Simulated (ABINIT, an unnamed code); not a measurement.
# InP (F-43m): changed settings of a GW run in ABINIT

What do changed inputs do to GW on InP (F-43m)?

Method: PBE and many-body steps on it, plane waves, in ABINIT 10.8.3.

The database entry behind the starting cell differs from later determinations by our own check (0.1 to 0.3 % short, probably kX units), so it need not match the best structure at ambient conditions.

### 1. Starting point

It takes space group F-43m (No. 216, cubic). The conventional cell has a = 5.861 Å, b = 5.861 Å, c = 5.861 Å, α = 90.00°, β = 90.00°, γ = 90.00°. Nearest to In lie 4 P at 2.54 Å. P has 4 In at 2.54 Å nearest. Farther neighbours are not listed.

The cell and positions come from the Crystallography Open Database and are kept as given unless a step says otherwise.

### 2. Screening, 6×6×6 mesh, 197 bands, screening to 212.2 eV

This step: ABINIT 10.8.3; RPA screening on PBE, plane waves, norm-conserving pseudopotentials.

The RPA dielectric matrix is built and inverted for each q.

run.abi reads:

```
acell 3*1.0 Angstrom
rprim 
  -0.000000000000 2.930500000000 2.930500000000
  2.930500000000 -0.000000000000 2.930500000000
  2.930500000000 2.930500000000 -0.000000000000
ntypat 2
znucl 49 15
natom 2
typat 1 2
xred 
  0.000000000000 0.000000000000 0.000000000000
  0.250000000000 0.250000000000 0.250000000000
pp_dirpath "pseudos"
pseudos "In.upf, P.upf"
ecut 33
ngkpt 6 6 6
nshiftk 1
shiftk 0 0 0
kptopt 1
chksymbreak 0
istwfk *1
occopt 1
irdwfk 1
optdriver 3
nband 197
ecuteps 7.8
inclvkb 2
awtr 1
symchi 1
indata_prefix "in"
outdata_prefix "out"
tmpdata_prefix "tmp"
```

On the command line:

```bash
$ OMP_NUM_THREADS=1 mpirun -n 4 abinit run.abi > log
```

Output:

```text
.Version 10.8.3 of ABINIT. v10.8.2 released Aug 2026.

 Symmetries : space group F-4 3 m (#216); Bravais cF (face-center cubic)
[... echo of the input left out ...]
== DATASET  1 ==================================================================
-   mpi_nproc: 4, omp_nthreads: 1 (-1 if OMP is not activated)

--- !DatasetInfo
iteration_state: {dtset: 1, }
dimensions: {natom: 2, nkpt: 16, mband: 197, nsppol: 1, nspinor: 1, nspden: 1, mpw: 3119, }
cutoff_energies: {ecut:  33.0, pawecutdg:  -1.0, }
electrons: {nelect:   2.60000000E+01, charge:   0.00000000E+00, occopt:   1.00000000E+00, tsmear:   1.00000000E-02, }

 SCREENING: Calculation of the susceptibility and dielectric matrices

 Based on a program developped by R.W. Godby, V. Olevano, G. Onida, and L. Reining.
 Incorporated in ABINIT by V. Olevano, G.-M. Rignanese, and M. Torrent.
.Using double precision arithmetic ; gwpc =  8

[... cell and pseudopotentials left out ...]
--------------------------------------------------------------------------------

 ==== K-mesh for the wavefunctions ====
 Number of points in the irreducible wedge :    16
[... list of points left out ...]
 Together with 24 symmetry operations and time-reversal symmetry
 yields   216 points in the full Brillouin Zone.

 ==== Q-mesh for the screening function ====
 Number of points in the irreducible wedge :    16
[... list of points left out ...]
 Together with 24 symmetry operations and time-reversal symmetry
 yields   216 points in the full Brillouin Zone.

 setmesh: FFT mesh size selected  =    30x   30x   30
          total number of points  =        27000

 vcoul_init : cutoff-mode = AUXILIARY_FUNCTION
 q-points for optical limit:   1
     1)      0.000010    0.000020    0.000030

- screening: taking advantage of time-reversal symmetry
- Maximum band index for partially occupied states nbvw = 13
- Remaining bands to be divided among processors   nbcw = 184
- Number of bands treated by each node ~46

 Number of electrons calculated from density =   26.0000; Expected =   26.0000
 average of density, n =  0.076546
 r_s =    1.4610
 omega_plasma =   26.6880 [eV]

 calculating chi0 at frequencies [eV] :
  1    0.000000E+00    0.000000E+00
  2    0.000000E+00    2.668802E+01

--------------------------------------------------------------------------------
  q-point number  1        q = ( 0.000000, 0.000000, 0.000000) [r.l.u.]
--------------------------------------------------------------------------------
[... chi0 elements left out ...]
 For q-point:  0.000010 0.000020 0.000030
  dielectric constant =  20.3378
  dielectric constant without local fields =  21.5732

  Average fulfillment of the sum rule on Im[epsilon] for q-point    1 :     79.49  [%]
[... wings left out ...]
  q-point number  2        q = ( 0.166667, 0.000000, 0.000000) [r.l.u.]
--------------------------------------------------------------------------------
[... chi0 elements left out ...]
  Average fulfillment of the sum rule on Im[epsilon] for q-point    2 :     90.91  [%]

 [... 14 further q-points ...]
```

The job ended after 9.2 min (4 MPI ranks of Arm Neoverse V1, shared host; peak memory 2.2 GiB).

Numbers from this step:

- ε∞ with local fields, on this mesh, along the program's q direction: 20.34
- the same without local fields: 21.57
- plasma frequency: 26.69 eV
- plane waves in the screening matrix: 339

Local fields lower ε∞ by 6 %.

### 3. Base

The self-energy is evaluated for the states that the input lists, and the levels follow from it, in one-shot runs by the linearised quasiparticle equation.

This step: G0W0 on PBE, plane waves, norm-conserving pseudopotentials.

run.abi: that of step 2 with these lines changed.

```diff
@@ -23,8 +23,15 @@
 irdwfk 1
-optdriver 3
+optdriver 4
 nband 197
+gwcalctyp 0
+ecutsigx 33
+symsigma 1
+nkptgw 1
+kptgw 
+  0.0000000000 0.0000000000 0.0000000000
+bdgw 
+  11 17
 ecuteps 7.8
-inclvkb 2
-awtr 1
-symchi 1
+irdscr 1
+ppmodel 1
 indata_prefix "in"
```

Output:

```text
.Version 10.8.3 of ABINIT. v10.8.2 released Aug 2026.

 Symmetries : space group F-4 3 m (#216); Bravais cF (face-center cubic)
[... echo of the input left out ...]
== DATASET  1 ==================================================================
-   mpi_nproc: 4, omp_nthreads: 1 (-1 if OMP is not activated)

--- !DatasetInfo
iteration_state: {dtset: 1, }
dimensions: {natom: 2, nkpt: 16, mband: 197, nsppol: 1, nspinor: 1, nspden: 1, mpw: 3119, }
cutoff_energies: {ecut:  33.0, pawecutdg:  -1.0, }
electrons: {nelect:   2.60000000E+01, charge:   0.00000000E+00, occopt:   1.00000000E+00, tsmear:   1.00000000E-02, }

 SIGMA: Calculation of the GW corrections

 Based on a program developped by R.W. Godby, V. Olevano, G. Onida, and L. Reining.
 Incorporated in ABINIT by V. Olevano, G.-M. Rignanese, and M. Torrent.
.Using double precision arithmetic ; gwpc =  8

[... cell and pseudopotentials left out ...]
--------------------------------------------------------------------------------

 ==== K-mesh for the wavefunctions ====
 Number of points in the irreducible wedge :    16
[... list of points left out ...]
 Together with 24 symmetry operations and time-reversal symmetry
 yields   216 points in the full Brillouin Zone.

 ==== Q-mesh for screening function ====
 Number of points in the irreducible wedge :    16
[... list of points left out ...]
 Together with 24 symmetry operations and time-reversal symmetry
 yields   216 points in the full Brillouin Zone.

 vcoul_init : cutoff-mode = AUXILIARY_FUNCTION
 q-points for optical limit:   1
     1)      0.000010    0.000020    0.000030
 setmesh: FFT mesh size selected  =    45x   45x   45
          total number of points  =        91125

 Number of electrons calculated from density =   26.0000; Expected =   26.0000
 average of density, n =  0.076546
 r_s =    1.4610
 omega_plasma =   26.6880 [eV]

 === KS Band Gaps ===
  >>>> For spin  1
   Minimum direct gap =   0.7091 [eV], located at k-point      :   0.0000  0.0000  0.0000
   Fundamental gap    =   0.7091 [eV], Top of valence bands at :   0.0000  0.0000  0.0000
                                       Bottom of conduction at :   0.0000  0.0000  0.0000
 SIGMA fundamental parameters:
 PLASMON POLE MODEL  1
 number of plane-waves for SigmaX                 3119
 number of plane-waves for SigmaC and W            339
 number of plane-waves for wavefunctions          3119
 number of bands                                   197
 number of independent spin polarizations            1
 number of spinorial components                      1
 number of k-points in IBZ                          16
 number of q-points in IBZ                          16
 number of symmetry operations                      24
 number of k-points in BZ                          216
 number of q-points in BZ                          216
 number of frequencies for dSigma/dE                 9
 frequency step for dSigma/dE [eV]                0.25
 number of omega for Sigma on real axis              0
 max omega for Sigma on real axis  [eV]           0.00
 zcut for avoiding poles [eV]                     0.10

 EPSILON^-1 parameters (SCR file):
 dimension of the eps^-1 matrix on file            339
 dimension of the eps^-1 matrix used               339
 number of plane-waves for wavefunctions          3119
 number of bands                                   197
 number of q-points in IBZ                          16
 number of frequencies                               2
 number of real frequencies                          1
 number of imag frequencies                          1

 matrix elements of self-energy operator (all in [eV])

 Perturbative Calculation

--- !SelfEnergy_ee
iteration_state: {dtset: 1, }
kpoint     : [   0.000,    0.000,    0.000, ]
spin       : 1
KS_gap     :    0.709
QP_gap     :    1.392
Delta_QP_KS:    0.683
data: !SigmaeeData |
     Band     E0 <VxcDFT>   SigX SigC(E0)      Z dSigC/dE  Sig(E)    E-E0       E
       11   4.964 -12.907 -14.640   0.822   0.776  -0.289 -13.614  -0.707   4.257
       12   4.964 -12.907 -14.640   0.822   0.776  -0.289 -13.614  -0.707   4.257
       13   4.964 -12.907 -14.640   0.822   0.776  -0.289 -13.614  -0.707   4.257
       14   5.673 -11.734  -8.075  -3.690   0.792  -0.263 -11.759  -0.024   5.649
       15   9.052 -10.798  -6.406  -4.268   0.795  -0.258 -10.700   0.099   9.150
       16   9.052 -10.798  -6.406  -4.268   0.795  -0.258 -10.700   0.099   9.150
       17   9.052 -10.798  -6.406  -4.268   0.795  -0.258 -10.700   0.099   9.150

== END DATASET(S) ==============================================================
================================================================================

 -outvars: echo values of variables after computation  --------
           etotal      0.0000000000E+00
            nband         197
             nkpt          16
          spgroup         216
 [... the other variables as echoed above ...]

 Calculation completed.
```

Run time: 34 s. Hardware: 4 MPI ranks; peak memory 2.2 GiB.

Numbers from this step:

```yaml
g0w0_gap_on_the_points_computed: 1.392 eV
starting_gap_on_the_mesh: 0.7091 eV
k_of_the_valence_top: 0, 0, 0
k_of_the_conduction_bottom: 0, 0, 0
z_at_the_valence_top: 0.776
z_at_the_conduction_bottom: 0.792
least_direct_g0w0_gap_on_the_computed_points: 1.392 eV
```

The gap on the mesh goes from 0.71 eV to 1.39 eV, a correction of +0.68 eV.

### 4. Scissors in G

run.abi: that of step 3 with these lines changed.

```diff
@@ -36,2 +36,3 @@
 ppmodel 1
+mbpt_sciss 1.0 eV
 indata_prefix "in"
```

Output:

```text
.Version 10.8.3 of ABINIT. v10.8.2 released Aug 2026.

 Symmetries : space group F-4 3 m (#216); Bravais cF (face-center cubic)
[... echo of the input left out ...]
== DATASET  1 ==================================================================
-   mpi_nproc: 4, omp_nthreads: 1 (-1 if OMP is not activated)

--- !DatasetInfo
iteration_state: {dtset: 1, }
dimensions: {natom: 2, nkpt: 16, mband: 197, nsppol: 1, nspinor: 1, nspden: 1, mpw: 3119, }
cutoff_energies: {ecut:  33.0, pawecutdg:  -1.0, }
electrons: {nelect:   2.60000000E+01, charge:   0.00000000E+00, occopt:   1.00000000E+00, tsmear:   1.00000000E-02, }

 SIGMA: Calculation of the GW corrections

 Based on a program developped by R.W. Godby, V. Olevano, G. Onida, and L. Reining.
 Incorporated in ABINIT by V. Olevano, G.-M. Rignanese, and M. Torrent.
.Using double precision arithmetic ; gwpc =  8

[... cell and pseudopotentials left out ...]
--------------------------------------------------------------------------------

 ==== K-mesh for the wavefunctions ====
 Number of points in the irreducible wedge :    16
[... list of points left out ...]
 Together with 24 symmetry operations and time-reversal symmetry
 yields   216 points in the full Brillouin Zone.

 ==== Q-mesh for screening function ====
 Number of points in the irreducible wedge :    16
[... list of points left out ...]
 Together with 24 symmetry operations and time-reversal symmetry
 yields   216 points in the full Brillouin Zone.

 vcoul_init : cutoff-mode = AUXILIARY_FUNCTION
 q-points for optical limit:   1
     1)      0.000010    0.000020    0.000030
 setmesh: FFT mesh size selected  =    45x   45x   45
          total number of points  =        91125

 Number of electrons calculated from density =   26.0000; Expected =   26.0000
[...]
number of frequencies for dSigma/dE                 9
 frequency step for dSigma/dE [eV]                0.25
 number of omega for Sigma on real axis              0
 max omega for Sigma on real axis  [eV]           0.00
 zcut for avoiding poles [eV]                     0.10
 scissor energy [eV]                              1.00

 EPSILON^-1 parameters (SCR file):
 dimension of the eps^-1 matrix on file            339
 dimension of the eps^-1 matrix used               339
 number of plane-waves for wavefunctions          3119
 number of bands                                   197
 number of q-points in IBZ                          16
 number of frequencies                               2
 number of real frequencies                          1
 number of imag frequencies                          1

 matrix elements of self-energy operator (all in [eV])

 Perturbative Calculation

--- !SelfEnergy_ee
iteration_state: {dtset: 1, }
kpoint     : [   0.000,    0.000,    0.000, ]
spin       : 1
KS_gap     :    0.709
QP_gap     :    1.485
Delta_QP_KS:    0.776
data: !SigmaeeData |
     Band     E0 <VxcDFT>   SigX SigC(E0)      Z dSigC/dE  Sig(E)    E-E0       E
       11   4.964 -12.907 -14.640   0.911   0.779  -0.284 -13.547  -0.641   4.324
       12   4.964 -12.907 -14.640   0.911   0.779  -0.284 -13.547  -0.641   4.324
       13   4.964 -12.907 -14.640   0.911   0.779  -0.284 -13.547  -0.641   4.324
       14   5.673 -11.734  -8.075  -3.748   0.794  -0.259 -11.599   0.135   5.809
       15   9.052 -10.798  -6.406  -4.303   0.796  -0.256 -10.524   0.274   9.326
       16   9.052 -10.798  -6.406  -4.303   0.796  -0.256 -10.524   0.274   9.326
       17   9.052 -10.798  -6.406  -4.303   0.796  -0.256 -10.524   0.274   9.326

== END DATASET(S) ==============================================================
================================================================================

 -outvars: echo values of variables after computation  --------
           etotal      0.0000000000E+00
            nband         197
             nkpt          16
          spgroup         216
 [... the other variables as echoed above ...]

 Calculation completed.
```

Run time: 34 s. Hardware: 4 MPI ranks; peak memory 2.2 GiB; 2.3 min of CPU time.

Numbers from this step:

```yaml
g0w0_gap_on_the_points_computed: 1.485 eV
starting_gap_on_the_mesh: 0.7091 eV
k_of_the_valence_top: 0, 0, 0
k_of_the_conduction_bottom: 0, 0, 0
z_at_the_valence_top: 0.779
z_at_the_conduction_bottom: 0.794
least_direct_g0w0_gap_on_the_computed_points: 1.485 eV
```

### 5. More bands than the file holds

run.abi: that of step 4 with these lines changed.

```diff
@@ -24,3 +24,3 @@
 optdriver 4
-nband 197
+nband 1392
 gwcalctyp 0
@@ -36,3 +36,2 @@
 ppmodel 1
-mbpt_sciss 1.0 eV
 indata_prefix "in"
```

Output:

```text
.Version 10.8.3 of ABINIT. v10.8.2 released Aug 2026.

 Symmetries : space group F-4 3 m (#216); Bravais cF (face-center cubic)
================================================================================
 Values of the parameters that define the memory need of the present run
     intxc =       0    ionmov =       0      iscf =       7    lmnmax =       6
     lnmax =       6     mgfft =      45  mpssoang =       3    mqgrid =    3001
     natom =       2  nloc_mem =       1    nspden =       1   nspinor =       1
    nsppol =       1      nsym =      24    n1xccc =    2501    ntypat =       2
    occopt =       1   xclevel =       2
-    mband =        1392        mffmem =           1         mkmem =           4
       mpw =        3119          nfft =       91125          nkpt =          16
================================================================================
  Rough estimation (10% accuracy) of disk space for files :
================================================================================

--------------------------------------------------------------------------------
------------- Echo of variables that govern the present computation ------------
--------------------------------------------------------------------------------
 -outvars: echo values of preprocessed input variables --------
            acell      1.8897261259E+00  1.8897261259E+00  1.8897261259E+00 Bohr

             bdgw          11      17
      chksymbreak           0
             ecut      3.30000000E+01 Hartree
          ecuteps      7.80000000E+00 Hartree
         ecutsigx      3.30000000E+01 Hartree
          ecutwfn      3.30000000E+01 Hartree
-          fftalg         312
           irdscr           1
           irdwfk           1

              ixc     -101130
[...]
SIGMA: Calculation of the GW corrections

 Based on a program developped by R.W. Godby, V. Olevano, G. Onida, and L. Reining.
 Incorporated in ABINIT by V. Olevano, G.-M. Rignanese, and M. Torrent.
.Using double precision arithmetic ; gwpc =  8

 Real(R)+Recip(G) space primitive vectors, cartesian coordinates (Bohr,Bohr^-1):
 R(1)=  0.0000000  5.5378424  5.5378424  G(1)= -0.0902879  0.0902879  0.0902879
 R(2)=  5.5378424  0.0000000  5.5378424  G(2)=  0.0902879 -0.0902879  0.0902879
 R(3)=  5.5378424  5.5378424  0.0000000  G(3)=  0.0902879  0.0902879 -0.0902879
 Unit cell volume ucvol=  3.3966576E+02 bohr^3
 Angles (23,13,12)=  6.00000000E+01  6.00000000E+01  6.00000000E+01 degrees

--- Pseudopotential description ------------------------------------------------
- In Generated using ONCVPSP code by D. R. Hamann
- 49.00000  21.00000  171031                  znucl, zion, pspdat
12 -101130 2 -1 1964                          pspcod,pspxc,lmax,lloc,mmax
     nproj     2     2     2
  pspatm : epsatm=   33.77322108
         --- l  ekb(1:nproj) -->
[...]
pspatm: atomic psp has been read  and splines computed

- P Generated using ONCVPSP code by D. R. Hamann
- 15.00000   5.00000  171031                  znucl, zion, pspdat
12 -101130 2 -1 1298                          pspcod,pspxc,lmax,lloc,mmax
     nproj     2     2     2
  pspatm : epsatm=    8.05910421
         --- l  ekb(1:nproj) -->
[...]
1    3.369366    0.884600
             2   -3.154982   -0.827415
 pspatm: atomic psp has been read  and splines computed

   1.08764046E+03                                ecore*ucvol(ha*bohr**3)
--------------------------------------------------------------------------------

--- !ERROR
message: |
    Number of bands stored WFK file is less than required.
    WFK mband: 472, self-energy nband: 1392

--- !ERROR
message: |
    Number of bands stored WFK file is less than required.
    WFK mband: 472, self-energy nband: 1392

--- from the log ---
Number of bands stored WFK file is less than required.
    WFK mband: 472, self-energy nband: 1392
```

Run time: 2.3 s. Hardware: 4 MPI ranks; peak memory 0.06 GiB.

The run stopped with an error after 2.3 s.

The program's words: Number of bands stored WFK file is less than required. WFK mband: 472, self-energy nband: 1392

The fault put into this input: more bands than the file holds.

### 6. The runs together

Times are wall times on 4 MPI ranks of Arm Neoverse V1, shared host, good to a factor of about two. A run's time includes the screening step that it read.

| run | mesh | bands | screening cutoff (eV) | DFT gap (eV) | gap on the mesh (eV) | direct (eV) | ε∞ used | time |
| --- | --- | --- | --- | --- | --- | --- | --- | --- |
| base | 6×6×6 | 197 | 212.2 | 0.709 | 1.392 | 1.392 | 20.34 | 9.7 min |
| scissors in G | 6×6×6 | 197 | 212.2 | 0.709 | 1.485 | 1.485 | 20.34 | 9.7 min |

### 7. Outcome

| Property | Result |
| --- | --- |
| base | 1.392 eV |
| scissors in G | 1.485 eV |
| known limits | not at the basis limit; no spin-orbit coupling |

What this shows: Scissors in G: +0.093 eV against base (keys changed: mbpt_sciss). Bands and cutoff are finite, so the gap is not at the basis limit. The miss can reach some tenths of an eV and take either sign; the mesh is an error of its own. In the G0W0 runs levels were corrected at 1 k point alone, so a gap called «on the mesh» is the least over those, and an edge elsewhere would be missed. The many-body steps are scalar-relativistic: spin-orbit coupling is not in them.

[Paths, hosts, dates, memory and timing lines, banners, echoed tables and standing remarks are left out of the program output.]

[Logs are printed without paths, hosts, clocks, repeated set-up lines and the standing remarks that a program may print on its own settings, such as how far it seeks lower states.]

[Runs of the session that timed out or met a known fault of the program may be left out.]

[Hosts, paths, dates, database ids (printed as entryN), source tags and the programs' standing remarks are cut or masked in the printed files.]

[G0W0 gaps are taken among the corrected bands and points alone; a level outside them can change the order at an edge.]

[Where the unnamed code stands beside ABINIT at settings called matched, ABINIT's density can come from a denser mesh and the files from another edition; pairs whose starting gaps differed by over 0.03 eV were left out, so agreement reads better than it is.]
